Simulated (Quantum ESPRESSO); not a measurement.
## NbC (Niobocarbide): zone-centre phonons

Aim: the zone-centre modes of NbC (Niobocarbide).

Program: Quantum ESPRESSO 7.5. Level of theory: DFT LDA, scalar-relativistic, plane waves, PseudoDojo norm-conserving pseudopotentials. Results are calculated unless marked as measured.

**1. The structure**

It takes space group Fm-3m (No. 225, cubic). Conventional cell: a = 4.469 Å, b = 4.469 Å, c = 4.469 Å, α = 90.00°, β = 90.00°, γ = 90.00°. Nearest to Nb lie 6 C at 2.23 Å. C has 6 Nb at 2.23 Å nearest. Farther neighbours are not listed.

As a file:

```cif
data_structure
_symmetry_space_group_name_H-M 'P 1'
_symmetry_Int_Tables_number 1
_cell_length_a 3.1601
_cell_length_b 3.1601
_cell_length_c 3.1601
_cell_angle_alpha 60.000
_cell_angle_beta 60.000
_cell_angle_gamma 60.000
_cell_volume 22.32
loop_
_atom_site_label
_atom_site_type_symbol
_atom_site_fract_x
_atom_site_fract_y
_atom_site_fract_z
_atom_site_occupancy
Nb1 Nb 0.00000 0.00000 0.00000 1
C2 C 0.50000 0.50000 0.50000 1
```

**2. A first look**

A cheap run with smearing and empty bands tells whether the crystal has a gap, which decides between fixed occupations and smearing later on.

Input file probe.in:

```
 &control
    calculation='scf',
    prefix='x',
    outdir='./tmp',
    pseudo_dir='./pseudo',
    tprnfor=.true.,
    tstress=.true.,
    verbosity='high',
 /
 &system
    ibrav=0,
    nat=2,
    ntyp=2,
    ecutwfc=74.0,
    occupations='smearing',
    smearing='gaussian',
    degauss=0.01,
 /
 &electrons
    conv_thr=1.0d-07,
    mixing_beta=0.7,
    electron_maxstep=100,
 /
ATOMIC_SPECIES
 Nb     92.9064  Nb.upf
 C      12.0110  C.upf
CELL_PARAMETERS angstrom
     0.000000000    2.234550000    2.234550000
     2.234550000    0.000000000    2.234550000
     2.234550000    2.234550000    0.000000000
ATOMIC_POSITIONS crystal
 Nb     0.000000000   0.000000000   0.000000000
 C      0.500000000   0.500000000   0.500000000
K_POINTS automatic
 8 8 8 0 0 0
```

On the command line:

```bash
$ OMP_NUM_THREADS=1 mpirun -n 4 pw.x -nk 4 -in probe.in > probe.out
```

Output:

```text
[banners, grids, parts of the stress and lines that vanish by symmetry left out]
Program PWSCF v.7.5
     Message from routine setup:
     using ibrav=0 with symmetry is DISCOURAGED, use correct ibrav instead
[...]
kinetic-energy cutoff     =      74.0000  Ry
     charge density cutoff     =     296.0000  Ry
     scf convergence threshold =      1.0E-07
[...]
Exchange-correlation= SLA  PW   NOGX NOGC
                           (   1   4   0   0   0   0   0)
[...]
48 Sym. Ops., with inversion, found
[...]
(     0          1          0      )
                  (     0          0          1      )
[...]
( -0.0000000  1.0000000  0.0000000 )
                  ( -0.0000000  0.0000000  1.0000000 )
[...]
(     1          0         -1      )
                  (     0          0         -1      )
[...]
(  0.0000000 -1.0000000 -0.0000000 )
[...]
(    -1          1          0      )
                  (     0          1         -1      )
[...]
( -1.0000000  0.0000000 -0.0000000 )
                  ( -0.0000000  1.0000000 -0.0000000 )
[...]
number of k points=    29  Gaussian smearing, width (Ry)=  0.0100
[...]
End of self-consistent calculation
[...]
the Fermi energy is    18.8061 ev
!    total energy              =    -136.84794281 Ry
[...]
convergence has been achieved in  12 iterations
[...]
atom    1 type  1   force =     0.00000000   -0.00000000   -0.00000000
     atom    2 type  2   force =    -0.00000000    0.00000000    0.00000000
[...]
Total force =     0.000000     Total SCF correction =     0.000000
[...]
total   stress  (Ry/bohr**3)                   (kbar)     P=      -91.42
[...]
XML data file, charge density, pseudopotentials, collected wavefunctions

   JOB DONE.
```

It took 4 s on 4 MPI ranks of Arm Neoverse V2, shared host; 16 s of CPU time.

Numbers from this step:

| Item | Value |
| --- | --- |
| volume per atom | 11.16 Å³ |
| pressure | -9.142 GPa |
| gap on the k-mesh | 0 eV |

No gap opens on this mesh, so smearing is kept; the start stands at -9.1 GPa.

**3. Relaxing the cell and atoms**

The harmonic expansion starts where the forces on the atoms vanish, and stress shifts the frequencies, so cell and atoms are relaxed with tight thresholds.

Input file relax.in:

```
 &control
    calculation='vc-relax',
    prefix='x',
    outdir='./tmp',
    pseudo_dir='./pseudo',
    tprnfor=.true.,
    tstress=.true.,
    forc_conv_thr=2.0d-05,
    etot_conv_thr=1.0d-07,
    nstep=40,
 /
 &system
    ibrav=0,
    nat=2,
    ntyp=2,
    ecutwfc=74.0,
    occupations='smearing',
    smearing='mv',
    degauss=0.02,
 /
 &electrons
    conv_thr=1.0d-11,
    mixing_beta=0.7,
    electron_maxstep=100,
 /
 &ions
 /
 &cell
    press_conv_thr=0.2,
 /
ATOMIC_SPECIES
 Nb     92.9064  Nb.upf
 C      12.0110  C.upf
CELL_PARAMETERS angstrom
     0.000000000    2.234550000    2.234550000
     2.234550000    0.000000000    2.234550000
     2.234550000    2.234550000    0.000000000
ATOMIC_POSITIONS crystal
 Nb     0.000000000   0.000000000   0.000000000
 C      0.500000000   0.500000000   0.500000000
K_POINTS automatic
 12 12 12 0 0 0
```

On the command line:

```bash
$ OMP_NUM_THREADS=1 mpirun -n 4 pw.x -nk 4 -in relax.in > relax.out
```

Output:

```text
[banners, grids, parts of the stress and lines that vanish by symmetry left out]
[banner, memory and clock lines left out]
Program PWSCF v.7.5

[...]
kinetic-energy cutoff     =      74.0000  Ry
     charge density cutoff     =     296.0000  Ry
     scf convergence threshold =      1.0E-11
[...]
energy convergence thresh.=      1.0E-07
     force convergence thresh. =      2.0E-05
     press convergence thresh. =      2.0E-01
     Exchange-correlation= SLA  PW   NOGX NOGC
                           (   1   4   0   0   0   0   0)
[...]
48 Sym. Ops., with inversion, found
[...]
number of k points=    72  Marzari-Vanderbilt smearing, width (Ry)=  0.0200
[...]
End of self-consistent calculation
[...]
the Fermi energy is    18.7273 ev
!    total energy              =    -136.84800512 Ry
[...]
convergence has been achieved in  20 iterations
[...]
atom    1 type  1   force =    -0.00000000   -0.00000000    0.00000000
     atom    2 type  2   force =     0.00000000   -0.00000000   -0.00000000
     Total force =     0.000000     Total SCF correction =     0.000000
[...]
total   stress  (Ry/bohr**3)                   (kbar)     P=      -91.12
[...]
number of bfgs steps    =   0
[...]
CELL_PARAMETERS (angstrom)
[...]
ATOMIC_POSITIONS (crystal)
Nb               0.0000000000        0.0000000000       -0.0000000000
C                0.5000000000        0.5000000000        0.5000000000
[...]
New effective cutoffs (rho, wfc):  303.80   76.34
[...]
End of self-consistent calculation
[...]
the Fermi energy is    19.7389 ev
!    total energy              =    -136.84874656 Ry
[...]
convergence has been achieved in   7 iterations
[...]
atom    1 type  1   force =     0.00000000    0.00000000    0.00000000
     atom    2 type  2   force =    -0.00000000   -0.00000000    0.00000000
     Total force =     0.000000     Total SCF correction =     0.000000
[...]
total   stress  (Ry/bohr**3)                   (kbar)     P=       65.57
[...]
number of bfgs steps    =   1
[...]
CELL_PARAMETERS (angstrom)
[...]
ATOMIC_POSITIONS (crystal)
Nb               0.0000000000        0.0000000000       -0.0000000000
C                0.5000000000        0.5000000000        0.5000000000
[...]
New effective cutoffs (rho, wfc):  299.91   75.37
[...]
End of self-consistent calculation
[...]
the Fermi energy is    19.3170 ev
!    total energy              =    -136.84933555 Ry
[...]
convergence has been achieved in   9 iterations
[...]
atom    1 type  1   force =    -0.00000000   -0.00000000    0.00000000
     atom    2 type  2   force =    -0.00000000    0.00000000    0.00000000
     Total force =     0.000000     Total SCF correction =     0.000000
[...]
total   stress  (Ry/bohr**3)                   (kbar)     P=       -2.69
[...]
number of bfgs steps    =   2
[...]
CELL_PARAMETERS (angstrom)
[...]
ATOMIC_POSITIONS (crystal)
[...]
New effective cutoffs (rho, wfc):  300.07   75.40
[...]
End of self-consistent calculation
[...]
the Fermi energy is    19.3336 ev
!    total energy              =    -136.84933661 Ry
[...]
convergence has been achieved in   7 iterations
[...]
atom    1 type  1   force =     0.00000000    0.00000000    0.00000000
     atom    2 type  2   force =     0.00000000    0.00000000   -0.00000000
     Total force =     0.000000     Total SCF correction =     0.000000
[...]
total   stress  (Ry/bohr**3)                   (kbar)     P=       -0.07
[...]
number of bfgs steps    =   3
[...]
small trust_radius: resetting bfgs history
[...]
CELL_PARAMETERS (angstrom)
[...]
ATOMIC_POSITIONS (crystal)
[...]
New effective cutoffs (rho, wfc):  300.07   75.41
[...]
End of self-consistent calculation
[...]
the Fermi energy is    19.3344 ev
!    total energy              =    -136.84933661 Ry
[...]
convergence has been achieved in   4 iterations
[...]
atom    1 type  1   force =     0.00000000    0.00000000    0.00000000
     atom    2 type  2   force =    -0.00000000   -0.00000000    0.00000000
     Total force =     0.000000     Total SCF correction =     0.000000
[...]
total   stress  (Ry/bohr**3)                   (kbar)     P=        0.05
[...]
bfgs converged in   5 scf cycles and   4 bfgs steps
[...]
End of BFGS Geometry Optimization
     Final enthalpy           =    -136.8493366102 Ry
     File ./tmp/x.bfgs deleted, as requested
[...]
CELL_PARAMETERS (angstrom)
[...]
ATOMIC_POSITIONS (crystal)
Nb               0.0000000000        0.0000000000       -0.0000000000
C                0.5000000000        0.5000000000        0.5000000000
[...]
Final scf calculation at the relaxed structure.
[...]
kinetic-energy cutoff     =      74.0000  Ry
     charge density cutoff     =     296.0000  Ry
     scf convergence threshold =      1.0E-13
[...]
press convergence thresh. =      2.0E-01
     Exchange-correlation= SLA  PW   NOGX NOGC
                           (   1   4   0   0   0   0   0)
[...]
48 Sym. Ops., with inversion, found
[...]
number of k points=    72  Marzari-Vanderbilt smearing, width (Ry)=  0.0200
[...]
End of self-consistent calculation
[...]
the Fermi energy is    19.3345 ev
!    total energy              =    -136.84913768 Ry
[...]
convergence has been achieved in  19 iterations
[...]
atom    1 type  1   force =     0.00000000   -0.00000000   -0.00000000
     atom    2 type  2   force =    -0.00000000    0.00000000    0.00000000
     Total force =     0.000000     Total SCF correction =     0.000000
[...]
total   stress  (Ry/bohr**3)                   (kbar)     P=       -2.01
[...]
XML data file, charge density, pseudopotentials, collected wavefunctions
```

It took 43 s on 4 MPI ranks; 2.9 min of CPU time.

Step by step:

| step | energy less that of the first step (eV) | largest force (eV/Å) | pressure (GPa) | volume (Å³) |
| --- | --- | --- | --- | --- |
| 1 | 0.0000 | 0.0000 | -9.11 | 22.32 |
| 2 | -0.0101 | 0.0000 | 6.56 | 21.29 |
| 3 | -0.0181 | 0.0000 | -0.27 | 21.71 |
| 4 | -0.0181 | 0.0000 | -0.01 | 21.69 |
| 5 | -0.0181 | 0.0000 | 0.01 | 21.69 |
| 6 | -0.0154 | 0.0000 | -0.20 | 21.69 |

```
conventional cell, symmetrised  before  after  change
                         a (Å)   4.469  4.427  -0.9 %
                         b (Å)   4.469  4.427  -0.9 %
                         c (Å)   4.469  4.427  -0.9 %
              volume (Å³/atom)   11.16  10.85  -2.8 %
```

Final coordinates:

```
Nb C
1.0
     0.00000    2.21357    2.21357
     2.21357    0.00000    2.21357
     2.21357    2.21357    0.00000
Nb C
1 1
Direct
  0.00000 0.00000 0.00000
  0.50000 0.50000 0.50000
```

The last row of the table of steps is pw.x's closing run on a basis chosen anew for the final cell, so its energy can jump.

Numbers from this step:

| Item | Value |
| --- | --- |
| volume per atom | 10.85 Å³ |
| pressure | -0.2010 GPa |

The volume changes by -2.8 % from the cell with which this run began.

**4. Relaxing the cell and atoms**

A variable-cell run keeps the plane waves of its start, so its end shows a stress on a fresh basis; a second run from that cell removes it.

relax.in, as its differences from that of step 3:

```diff
@@ -34,5 +34,5 @@
 CELL_PARAMETERS angstrom
-     0.000000000    2.234550000    2.234550000
-     2.234550000    0.000000000    2.234550000
-     2.234550000    2.234550000    0.000000000
+     0.000000000    2.213571331    2.213571331
+     2.213571331    0.000000000    2.213571331
+     2.213571331    2.213571331    0.000000000
 ATOMIC_POSITIONS crystal
```

Output:

```text
[banners, grids, parts of the stress and lines that vanish by symmetry left out]
[banner, memory and clock lines left out]
Program PWSCF v.7.5

[...]
kinetic-energy cutoff     =      74.0000  Ry
     charge density cutoff     =     296.0000  Ry
     scf convergence threshold =      1.0E-11
[...]
energy convergence thresh.=      1.0E-07
     force convergence thresh. =      2.0E-05
     press convergence thresh. =      2.0E-01
     Exchange-correlation= SLA  PW   NOGX NOGC
                           (   1   4   0   0   0   0   0)
[...]
48 Sym. Ops., with inversion, found
[...]
number of k points=    72  Marzari-Vanderbilt smearing, width (Ry)=  0.0200
[...]
End of self-consistent calculation
[...]
the Fermi energy is    19.3345 ev
!    total energy              =    -136.84913768 Ry
[...]
convergence has been achieved in  19 iterations
[...]
atom    1 type  1   force =     0.00000000   -0.00000000   -0.00000000
     atom    2 type  2   force =     0.00000000   -0.00000000   -0.00000000
     Total force =     0.000000     Total SCF correction =     0.000000
[...]
total   stress  (Ry/bohr**3)                   (kbar)     P=       -2.01
[...]
number of bfgs steps    =   0
[...]
CELL_PARAMETERS (angstrom)
[...]
ATOMIC_POSITIONS (crystal)
Nb              -0.0000000000        0.0000000000        0.0000000000
C                0.5000000000        0.5000000000        0.5000000000
[...]
New effective cutoffs (rho, wfc):  295.76   74.05
[...]
End of self-consistent calculation
[...]
the Fermi energy is    19.3567 ev
!    total energy              =    -136.84913794 Ry
[...]
convergence has been achieved in   5 iterations
[...]
atom    1 type  1   force =    -0.00000000   -0.00000000    0.00000000
     atom    2 type  2   force =     0.00000000    0.00000000   -0.00000000
     Total force =     0.000000     Total SCF correction =     0.000000
[...]
total   stress  (Ry/bohr**3)                   (kbar)     P=        1.51
[...]
number of bfgs steps    =   1
[...]
CELL_PARAMETERS (angstrom)
[...]
ATOMIC_POSITIONS (crystal)
Nb               0.0000000000        0.0000000000       -0.0000000000
C                0.5000000000        0.5000000000        0.5000000000
[...]
New effective cutoffs (rho, wfc):  295.68   74.03
[...]
End of self-consistent calculation
[...]
the Fermi energy is    19.3472 ev
!    total energy              =    -136.84913827 Ry
[...]
convergence has been achieved in   6 iterations
[...]
atom    1 type  1   force =    -0.00000000   -0.00000000    0.00000000
     atom    2 type  2   force =     0.00000000   -0.00000000   -0.00000000
     Total force =     0.000000     Total SCF correction =     0.000000
[...]
total   stress  (Ry/bohr**3)                   (kbar)     P=       -0.01
[...]
number of bfgs steps    =   2
[...]
small trust_radius: resetting bfgs history
[...]
CELL_PARAMETERS (angstrom)
[...]
ATOMIC_POSITIONS (crystal)
Nb               0.0000000000        0.0000000000       -0.0000000000
C                0.5000000000        0.5000000000        0.5000000000
[...]
New effective cutoffs (rho, wfc):  295.68   74.03
[...]
End of self-consistent calculation
[...]
the Fermi energy is    19.3473 ev
!    total energy              =    -136.84913827 Ry
[...]
convergence has been achieved in   4 iterations
[...]
atom    1 type  1   force =     0.00000000   -0.00000000   -0.00000000
     atom    2 type  2   force =     0.00000000   -0.00000000    0.00000000
     Total force =     0.000000     Total SCF correction =     0.000000
[...]
total   stress  (Ry/bohr**3)                   (kbar)     P=        0.00
[...]
bfgs converged in   4 scf cycles and   3 bfgs steps
[...]
End of BFGS Geometry Optimization
     Final enthalpy           =    -136.8491382679 Ry
     File ./tmp/x.bfgs deleted, as requested
[...]
CELL_PARAMETERS (angstrom)
[...]
ATOMIC_POSITIONS (crystal)
Nb               0.0000000000        0.0000000000       -0.0000000000
C                0.5000000000        0.5000000000        0.5000000000
[...]
Final scf calculation at the relaxed structure.
[...]
kinetic-energy cutoff     =      74.0000  Ry
     charge density cutoff     =     296.0000  Ry
     scf convergence threshold =      1.0E-13
[...]
press convergence thresh. =      2.0E-01
     Exchange-correlation= SLA  PW   NOGX NOGC
                           (   1   4   0   0   0   0   0)
[...]
48 Sym. Ops., with inversion, found
[...]
number of k points=    72  Marzari-Vanderbilt smearing, width (Ry)=  0.0200
[...]
End of self-consistent calculation
[...]
the Fermi energy is    19.3473 ev
!    total energy              =    -136.84913178 Ry
[...]
convergence has been achieved in  22 iterations
[...]
atom    1 type  1   force =     0.00000000    0.00000000    0.00000000
     atom    2 type  2   force =     0.00000000    0.00000000   -0.00000000
     Total force =     0.000000     Total SCF correction =     0.000000
[...]
total   stress  (Ry/bohr**3)                   (kbar)     P=       -0.06
[...]
XML data file, charge density, pseudopotentials, collected wavefunctions
```

Wall time 36 s (4 MPI ranks); 2.4 min of CPU time.

Little changed from the start: no atom moved by 0.005 Å and no cell edge by 0.1 %.

The last row of the table of steps is pw.x's closing run on a basis chosen anew for the final cell, so its energy can jump.

Read from the output:

- volume per atom: 10.84 Å³
- pressure: -0.006000 GPa

**5. Ground state**

Perturbation theory inherits every error of the wavefunctions, so the threshold is set near the limit of the arithmetic. Smearing stays on, as the first look found no gap above 0.3 eV.

Input file scf.in:

```
 &control
    calculation='scf',
    prefix='x',
    outdir='./tmp',
    pseudo_dir='./pseudo',
    tprnfor=.true.,
    tstress=.true.,
 /
 &system
    ibrav=0,
    nat=2,
    ntyp=2,
    ecutwfc=74.0,
    occupations='smearing',
    smearing='mv',
    degauss=0.02,
 /
 &electrons
    conv_thr=1.0d-12,
    mixing_beta=0.7,
    electron_maxstep=100,
 /
ATOMIC_SPECIES
 Nb     92.9064  Nb.upf
 C      12.0110  C.upf
CELL_PARAMETERS angstrom
     0.000000000    2.213136698    2.213136698
     2.213136698    0.000000000    2.213136698
     2.213136698    2.213136698    0.000000000
ATOMIC_POSITIONS crystal
 Nb     0.000000000   0.000000000   0.000000000
 C      0.500000000   0.500000000   0.500000000
K_POINTS automatic
 12 12 12 0 0 0
```

On the command line:

```bash
$ OMP_NUM_THREADS=1 mpirun -n 4 pw.x -nk 4 -in scf.in > scf.out
```

Output:

```text
[banners, grids, parts of the stress and lines that vanish by symmetry left out]
[banner, memory and clock lines left out]
Program PWSCF v.7.5

[...]
kinetic-energy cutoff     =      74.0000  Ry
     charge density cutoff     =     296.0000  Ry
     scf convergence threshold =      1.0E-12
[...]
Exchange-correlation= SLA  PW   NOGX NOGC
                           (   1   4   0   0   0   0   0)
[...]
48 Sym. Ops., with inversion, found
[...]
number of k points=    72  Marzari-Vanderbilt smearing, width (Ry)=  0.0200
[...]
End of self-consistent calculation
[...]
the Fermi energy is    19.3473 ev
!    total energy              =    -136.84913178 Ry
[...]
convergence has been achieved in  20 iterations
[...]
atom    1 type  1   force =    -0.00000000   -0.00000000    0.00000000
     atom    2 type  2   force =     0.00000000    0.00000000   -0.00000000
     Total force =     0.000000     Total SCF correction =     0.000000
[...]
total   stress  (Ry/bohr**3)                   (kbar)     P=       -0.06
[...]
XML data file, charge density, pseudopotentials, collected wavefunctions
```

Elapsed: 12 s, on 4 MPI ranks.

The cell stands at -0.0060 GPa, close enough for phonons.

(Continued in part 2 of 2.)

[Host names and launcher messages were left out of these logs when they were recorded.]

[Logs are printed without paths, hosts, clocks, repeated set-up lines and the standing remarks that a program may print on its own settings, such as how far it seeks lower states.]

[Hosts, paths, dates, database ids (printed as entryN), source tags and the programs' standing remarks are cut or masked in the printed files.]
